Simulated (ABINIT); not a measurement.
KMgF3 (Pm-3m), treated twice.

The structure is cubic, space group Pm-3m (No. 221). Conventional cell: a = 3.986 Å, b = 3.986 Å, c = 3.986 Å, α = 90.00°, β = 90.00°, γ = 90.00°. Nearest to K lie 12 F at 2.82 Å. Mg has 6 F at 1.99 Å nearest. Nearest to F lie 2 Mg at 1.99 Å and 4 K at 2.82 Å. Farther neighbours and most contacts between anions are not listed.

```
K Mg F
1.0
     3.98590    0.00000    0.00000
     0.00000    3.98590    0.00000
     0.00000    0.00000    3.98590
K Mg F
1 1 3
Cartesian
  1.9930 1.9930 1.9930
  0.0000 0.0000 0.0000
  1.9930 0.0000 0.0000
  0.0000 1.9930 0.0000
  0.0000 0.0000 1.9930
```

The cell and positions come from the Crystallography Open Database and are kept as given unless a step says otherwise.

The first (ABINIT, G0W0 on PBE, norm-conserving files, 2×2×2 mesh, 46 bands, screening to 87.1 eV, Godby-Needs plasmon pole) moved the gap on the mesh from 7.35 eV to 11.44 eV.

Question: What gap does the second give (ABINIT, QSGW on PBE, norm-conserving files, 2×2×2 mesh, 46 bands, screening to 87.1 eV, Godby-Needs plasmon pole, carried to self-consistency)?

12.94 eV, that is +1.50 eV from the first. Updating levels and orbitals weakens the screening, and without vertex terms the gap overshoots.

The 2×2×2 mesh is coarse for this cell, which bears on the long-range parts of exchange and screening.

This is the ideal cubic cell; many perovskites, halides above all, are cubic only on average, and local tilts or off-centring can widen the gap.

Wall times in the study that this comes from, which may hold more runs than are used here (ABINIT, PBE, KMgF3, 5 atoms, cutoff 38 Ha), all on 4 MPI ranks of Arm Neoverse V1, shared host:

| run | k-mesh | bands | screening cutoff | frequencies | runs | wall time |
| --- | --- | --- | --- | --- | --- | --- |
| SCF | 6×6×6 | – | – | – | 1 | 32 s |
| states at fixed density | 2×2×2 | 50 | – | – | 1 | 9.3 s |
| screening | 2×2×2 | 46 | 3.2 Ha | plasmon pole | 1 | 5.3 s |
| G0W0 self-energy | 2×2×2 | 46 | 3.2 Ha | plasmon pole | 1 | 4.1 s |
| QSGW self-energy, one cycle | 2×2×2 | 46 | 3.2 Ha | plasmon pole | 4 | 9.6 to 9.7 s each |
| screening, one cycle | 2×2×2 | 46 | 3.2 Ha | plasmon pole | 6 | 3.7 to 4.7 s each |

Each time is that of one step. Some steps read the files of earlier runs, which need not all be listed here.

[Paths, hosts, dates, memory and timing lines, banners, echoed tables and standing remarks are left out of the program output.]

[Logs are printed without paths, hosts, clocks, repeated set-up lines and the standing remarks that a program may print on its own settings, such as how far it seeks lower states.]

[Runs of the session that timed out or met a known fault of the program may be left out.]

[Hosts, paths, dates, database ids (printed as entryN), source tags and the programs' standing remarks are cut or masked in the printed files.]

[G0W0 gaps are taken among the corrected bands and points alone; a level outside them can change the order at an edge.]

[Where the unnamed code stands beside ABINIT at settings called matched, ABINIT's density can come from a denser mesh and the files from another edition; pairs whose starting gaps differed by over 0.03 eV were left out, so agreement reads better than it is.]
